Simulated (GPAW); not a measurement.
# NaMnCl3: which magnetic order is lowest, part 2 of 2

A self-consistent run ends on one state, which hangs on the start. Several orders of NaMnCl3 are started in GPAW and their energies compared.

GPAW 26.7.0; PBE with U = 4 eV on Mn d; plane waves with GPAW's PAW setups, scalar-relativistic.

So far. Step 2 (Start 1: ferro ++): After 12 cycles the largest moment stands at 4.52 μB.

## (3) Run 2 (antiferro +-)

Reversing part of the moments tests the sign of the couplings between them.

The input, order2.py:

```python
import json
import numpy as np
from ase import Atoms
from ase.parallel import paropen, parprint
from gpaw import GPAW

atoms = Atoms(['Na', 'Na', 'Mn', 'Mn', 'Cl', 'Cl', 'Cl', 'Cl', 'Cl', 'Cl'],
    cell=[[3.2955, 1.90265781, 6.209],
         [-3.2955, 1.90265781, 6.209],
         [0.0, -3.80531562, 6.209]],
    scaled_positions=[[0.1449, 0.1449, 0.1449],
         [0.8551, 0.8551, 0.8551],
         [0.3407, 0.3407, 0.3407],
         [0.6593, 0.6593, 0.6593],
         [0.449, 0.7169, 0.0672],
         [0.0672, 0.449, 0.7169],
         [0.7169, 0.0672, 0.449],
         [0.551, 0.2831, 0.9328],
         [0.9328, 0.551, 0.2831],
         [0.2831, 0.9328, 0.551]],
    pbc=True,
    magmoms=[0.0, 0.0, 4.5, -4.5, 0.0, 0.0, 0.0, 0.0, 0.0, 0.0])
atoms.calc = GPAW(mode={'name': 'pw', 'ecut': 700},
    xc='PBE',
    kpts={'size': (4, 4, 4), 'gamma': True},
    occupations={'name': 'fermi-dirac', 'width': 0.05},
    convergence={'density': 1e-05, 'energy': 1e-05},
    maxiter=200,
    setups={'Mn': ':d,4.0'},
    symmetry={'tolerance': 1e-4},
    txt='order2.txt')
e = atoms.get_potential_energy(force_consistent=True)
res = {'free_energy': e, 'energy_sigma0': atoms.get_potential_energy(), 'fermi_energy': atoms.calc.get_fermi_level()}
res['moments'] = atoms.get_magnetic_moments().tolist()
res['total'] = atoms.get_magnetic_moment()
parprint('site moments (muB):', np.round(res['moments'], 3))
parprint(f"total moment: {res['total']:.3f} muB")
parprint(f'free energy: {e:.6f} eV')
atoms.calc.write('order2.gpw')
with paropen('results.json', 'w') as f:
    json.dump(res, f)
```

Launch:

```sh
OMP_NUM_THREADS=1 mpirun -n 4 gpaw python order2.py > order2.log
```

Log:

```text
site moments (muB): [-1.000e-03  1.000e-03  4.518e+00 -4.518e+00  0.000e+00  0.000e+00
  0.000e+00 -0.000e+00 -0.000e+00 -0.000e+00]
total moment: -0.000 muB
free energy: -46.116622 eV

--- order2.txt ---
Input parameters:
  mode=PW(ecut=700),
  convergence={'density': 1e-05, 'energy': 1e-05},
  kpts=MonkhorstPack(size=(4, 4, 4), gamma=True),
  maxiter=200,
  occupations=Occupations(name='fermi-dirac', width=0.05),
  setups={'Mn': ':d,4.0'},
  symmetry=Symmetry(tolerance=0.0001),
  xc=XC(name='PBE')

Diagonalizing LCAO Hamiltonian
Converting LCAO to pw mode

             Na

             Mn
                  Cl
        Cl
              Cl

             Cl
                   Cl
         Cl
             Mn

             Na

Atoms  # Å, Bohr magnetons
|   | symbol |         x |         y |         z |    initial magnetic moments |
|---|--------|-----------|-----------|-----------|-----------------------------|
| 0 |     Na |  0.000000 | -0.000000 |  2.699052 | ( 0.0000,  0.0000,  0.0000) |
| 1 |     Na | -0.000000 |  0.000000 | 15.927948 | ( 0.0000,  0.0000,  0.0000) |
| 2 |     Mn | -0.000000 |  0.000000 |  6.346219 | ( 0.0000,  0.0000,  4.5000) |
| 3 |     Mn | -0.000000 |  0.000000 | 12.280781 | ( 0.0000,  0.0000, -4.5000) |
| 4 |     Cl | -0.882864 |  1.962592 |  7.656318 | ( 0.0000,  0.0000,  0.0000) |
| 5 |     Cl | -1.258222 | -1.745879 |  7.656318 | ( 0.0000,  0.0000,  0.0000) |
| 6 |     Cl |  2.141086 | -0.216713 |  7.656318 | ( 0.0000,  0.0000,  0.0000) |
| 7 |     Cl |  0.882864 | -1.962592 | 10.970682 | ( 0.0000,  0.0000,  0.0000) |
| 8 |     Cl |  1.258222 |  1.745879 | 10.970682 | ( 0.0000,  0.0000,  0.0000) |
| 9 |     Cl | -2.141086 |  0.216713 | 10.970682 | ( 0.0000,  0.0000,  0.0000) |

Unit cell  # Å
| periodic |         x |         y |        z |  lengths |    angles |
|----------|-----------|-----------|----------|----------|-----------|
|      yes |  3.295500 |  1.902658 | 6.209000 | 7.282315 | 53.812847 |
|      yes | -3.295500 |  1.902658 | 6.209000 | 7.282315 | 53.812847 |
|      yes |  0.000000 | -3.805316 | 6.209000 | 7.282315 | 53.812847 |

Number of symmetries: 3

BZ-sampling:
  Number of BZ points: 64
  Number of IBZ points: 14

  Monkhorst-Pack size: [4, 4, 4]
  Monkhorst-Pack shift: [0.125, 0.125, 0.125]

Plane wave coefficients: 9879
Cutoff: 700.0 eV

Spin-components: 2 (collinear spins)
Bands:           56
Projectors:      52
Spin-degeneracy: 1
Datatype:        complex128

Parallelization:
  kpt:    4
  domain: 1
  band:   1

Density:
  Valence electrons: 86.0
  Components: 2
  Grid points: [45 45 45]
  Charge: 0.0  # |e|

Potential:
  Grid points: [45 45 45]

[... setups left out ...]
Reference energy: -147195.093515  # eV

eigensolver:
  PPCG
  Converge bands: occupied
  niter=2

density mixing:
  MSR1-Mixer
  Pratt-step length: 0.05
  Maximum mixing coefficient: 0.75
  Old densities: 10
  SVD Regularization: 0.005
  Good broyden scale: 1.0
  Trust region scale: 1.0
  Backstep threshold: 4.0
  History deletion threshold: 6.0
  Fourier metric: weight=20.0, sigma=0.015

occupation numbers:
  Fermi-Dirac:
    width: 0.0500  # eV

poisson solver:
  ecut: 5600.0  # eV

xc functional:
  name: PBE with 2 nearest neighbor stencil

convergence criteria:
- Maximum integral of absolute [dens]ity change: 1e-05 electrons / valence electron
- Maximum [total energy] change in last 3 cyles: 1e-05 eV / valence electron
- Maximum integral of absolute [eigenst]ate change: 4e-08 eV^2 / valence electron
maximum number of iterations: 200

SCF iterations
|iter     |      energy | eigst |  dens |  magmom |
|---------|-------------|-------|-------|---------|
|iter:   1|  -46.291844 | +0.05 |       |  +0.0000|
|iter:   2|  -46.274341 | -1.26 | -1.15 |  +0.0000|
|iter:   3|  -46.166105 | -1.38 | -1.19 |  +0.0000|
|iter:   4|  -46.105122 | -1.39 | -1.64 |  +0.0000|
|iter:   5|  -46.113383 | -2.63 | -2.04 |  +0.0000|
|iter:   6|  -46.116242 | -3.48 | -2.45 |  +0.0000|
|iter:   7|  -46.116612 | -4.32 | -2.90 |  +0.0000|
|iter:   8|  -46.116620c| -5.28 | -3.68 |  -0.0000|
|iter:   9|  -46.116622c| -6.01 | -4.12 |  -0.0000|
|iter:  10|  -46.116622c| -6.71 | -4.64 |  +0.0000|
|iter:  11|  -46.116622c| -7.35 | -5.09c|  -0.0000|
|iter:  12|  -46.116622c| -7.78c| -5.64c|  -0.0000|

Converged in 12 steps
Energy contributions relative to reference atoms: (reference = -147195.093515)

Energy contributions:
  Kinetic:          78.626799
  Coulomb:         -69.852224
  Zero:              0.408397
  External:          0.000000
  Xc:              -55.299593
  Entropy:           0.000000
  Spinorbit:         0.000000
  ----------------------------
  Free energy:     -46.116622
  Extrapolated:    -46.116622

dipole moment: (-0.000000, -0.000000, 0.000028)  # |e|*Ang

Total magnetic moment: (0.000000, 0.000000, -0.000000)

Local magnetic moments
|        x |        y |         z |
|----------|----------|-----------|
| 0.000000 | 0.000000 | -0.001154 |  # Na   0
| 0.000000 | 0.000000 |  0.001154 |  # Na   1
| 0.000000 | 0.000000 |  4.518209 |  # Mn   2
| 0.000000 | 0.000000 | -4.518209 |  # Mn   3
| 0.000000 | 0.000000 |  0.000232 |  # Cl   4
| 0.000000 | 0.000000 |  0.000232 |  # Cl   5
| 0.000000 | 0.000000 |  0.000232 |  # Cl   6
| 0.000000 | 0.000000 | -0.000232 |  # Cl   7
| 0.000000 | 0.000000 | -0.000232 |  # Cl   8
| 0.000000 | 0.000000 | -0.000232 |  # Cl   9

Fermi level: 2.788
Eigenvalues  # (at kpt = [0.000, 0.000, 0.000])
| band index |      eig [eV] | occ [0-1] |      eig [eV] | occ [0-1] |
|------------|---------------|-----------|---------------|-----------|
|          0 |       -78.655 |     1.000 |       -78.655 |     1.000 |
|        ... |               |           |               |           |
|         35 |        -0.575 |     1.000 |        -0.575 |     1.000 |
|         36 |         0.007 |     1.000 |         0.007 |     1.000 |
|         37 |         0.007 |     1.000 |         0.007 |     1.000 |
|         38 |         0.156 |     1.000 |         0.156 |     1.000 |
|         39 |         0.156 |     1.000 |         0.156 |     1.000 |
|         40 |         0.176 |     1.000 |         0.176 |     1.000 |
|         41 |         0.884 |     1.000 |         0.884 |     1.000 |
|         42 |         0.884 |     1.000 |         0.884 |     1.000 |
|         43 |         5.423 |     0.000 |         5.423 |     0.000 |
|         44 |         6.212 |     0.000 |         6.212 |     0.000 |
|         45 |         6.349 |     0.000 |         6.349 |     0.000 |
|         46 |         6.349 |     0.000 |         6.349 |     0.000 |
|         47 |         6.955 |     0.000 |         6.955 |     0.000 |
|         48 |         6.955 |     0.000 |         6.955 |     0.000 |
|         49 |         7.698 |     0.000 |         7.698 |     0.000 |
|         50 |         7.880 |     0.000 |         7.880 |     0.000 |
|        ... |               |           |               |           |
|         55 |        10.085 |     0.000 |        10.085 |     0.000 |

Gap: 4.538 eV
Transition (v -> c):
  (s=1, k=0, n=42, [0.00, 0.00, 0.00]) -> (s=0, k=0, n=43, [0.00, 0.00, 0.00])
No difference between direct/indirect transitions
```

Spin moment in the augmentation sphere by atom:

```csv
atom,spin moment in the augmentation sphere (μB)
Na1,0.00
Na2,0.00
Mn3,4.52
Mn4,-4.52
Cl5,0.00
Cl6,0.00
Cl7,0.00
Cl8,0.00
Cl9,0.00
Cl10,0.00
```

Read from the output:

```
magnetization : 0 μB
final state   : antiferromagnetic
```

It lies 1.22 meV a seeded atom over the first start, and its largest moment is 4.52 μB against 4.52 μB.

## (4) Order 3, typed as no spin polarisation

This run holds no moments, which gives a state to set the others against.

nospin.py is the script of step 3 with these lines changed:

```diff
@@ -20,4 +20,3 @@
          [0.2831, 0.9328, 0.551]],
-    pbc=True,
-    magmoms=[0.0, 0.0, 4.5, -4.5, 0.0, 0.0, 0.0, 0.0, 0.0, 0.0])
+    pbc=True)
 atoms.calc = GPAW(mode={'name': 'pw', 'ecut': 700},
@@ -30,11 +29,7 @@
     symmetry={'tolerance': 1e-4},
-    txt='order2.txt')
+    txt='nospin.txt')
 e = atoms.get_potential_energy(force_consistent=True)
 res = {'free_energy': e, 'energy_sigma0': atoms.get_potential_energy(), 'fermi_energy': atoms.calc.get_fermi_level()}
-res['moments'] = atoms.get_magnetic_moments().tolist()
-res['total'] = atoms.get_magnetic_moment()
-parprint('site moments (muB):', np.round(res['moments'], 3))
-parprint(f"total moment: {res['total']:.3f} muB")
 parprint(f'free energy: {e:.6f} eV')
-atoms.calc.write('order2.gpw')
+atoms.calc.write('nospin.gpw')
 with paropen('results.json', 'w') as f:
```

Launch:

```sh
OMP_NUM_THREADS=1 mpirun -n 4 gpaw python nospin.py > nospin.log
```

Log:

```text
free energy: -36.278944 eV

--- nospin.txt ---
Input parameters:
  mode=PW(ecut=700),
  convergence={'density': 1e-05, 'energy': 1e-05},
  kpts=MonkhorstPack(size=(4, 4, 4), gamma=True),
  maxiter=200,
  occupations=Occupations(name='fermi-dirac', width=0.05),
  setups={'Mn': ':d,4.0'},
  symmetry=Symmetry(tolerance=0.0001),
  xc=XC(name='PBE')

Diagonalizing LCAO Hamiltonian
Converting LCAO to pw mode

             Na
[...]
|        ... |               |           |
|         36 |        -0.071 |     2.000 |
|         37 |         0.002 |     2.000 |
|         38 |         0.763 |     2.000 |
|         39 |         0.765 |     2.000 |
[...]
|         49 |         7.688 |     0.000 |
|         50 |         7.821 |     0.000 |
|         51 |         8.918 |     0.000 |
|        ... |               |           |
|         55 |         9.931 |     0.000 |

No gap
No difference between direct/indirect transitions

[key lines of the parts left out:]
Free energy:     -36.278944
Converged in 16 steps
dipole moment: (-0.000000, -0.000000, 0.000028)  # |e|*Ang
Fermi level: 2.358
```

Read from the output:

- final state: non-magnetic (no spin polarisation)

It lies 4920 meV a seeded atom over the first start.

## (5) The states side by side

These are free energies at a smearing of 0.05 eV, so its entropy term is in the differences. They are divided by the number of seeded atoms, so that cells of unlike size compare.

Orders:

```csv
start,final state,typed order kept,energy over the lowest (meV a seeded atom),largest site moment (μB),net moment (μB a primitive cell),mesh matched
ferro ++,ferromagnetic,yes,0,4.524,10,yes
antiferro +-,antiferromagnetic,yes,1.224,4.518,0,yes
no spin polarisation,non-magnetic,-,4920,0,0,yes
```

## (6) Outcome

```json
{
  "lowest state found": "ferromagnetic (typed ferro ++)",
  "largest site moment": "4.52 μB",
  "next state": "antiferromagnetic, 1.22 meV a seeded atom higher",
  "run without spin seeds, over the lowest": "4920 meV a seeded atom"
}
```

**Reading.** The lowest state found is ferromagnetic, reached from the start ferro ++, with moments up to 4.52 μB. The two lowest states lie so close that the mesh, the functional or spin–orbit coupling could swap them. Under a U a spinless open shell is left with part-filled orbitals, which the U penalises, so its energy is no clean measure of what the moments gain. Only 3 starts are shown; other collinear patterns, canted and longer-period orders are not.

[Logs and program files are shortened in this print: banners, set-up blocks, solver, clock and traceback lines can be left out without a mark of their own.]

[Logs are printed without paths, hosts, clocks, repeated set-up lines and the standing remarks that a program may print on its own settings, such as how far it seeks lower states.]

[Hosts, paths, dates, database ids (printed as entryN), source tags and the programs' standing remarks are cut or masked in the printed files.]

[Where a cell is said to come from a database of computed structures, the database is the Materials Project.]
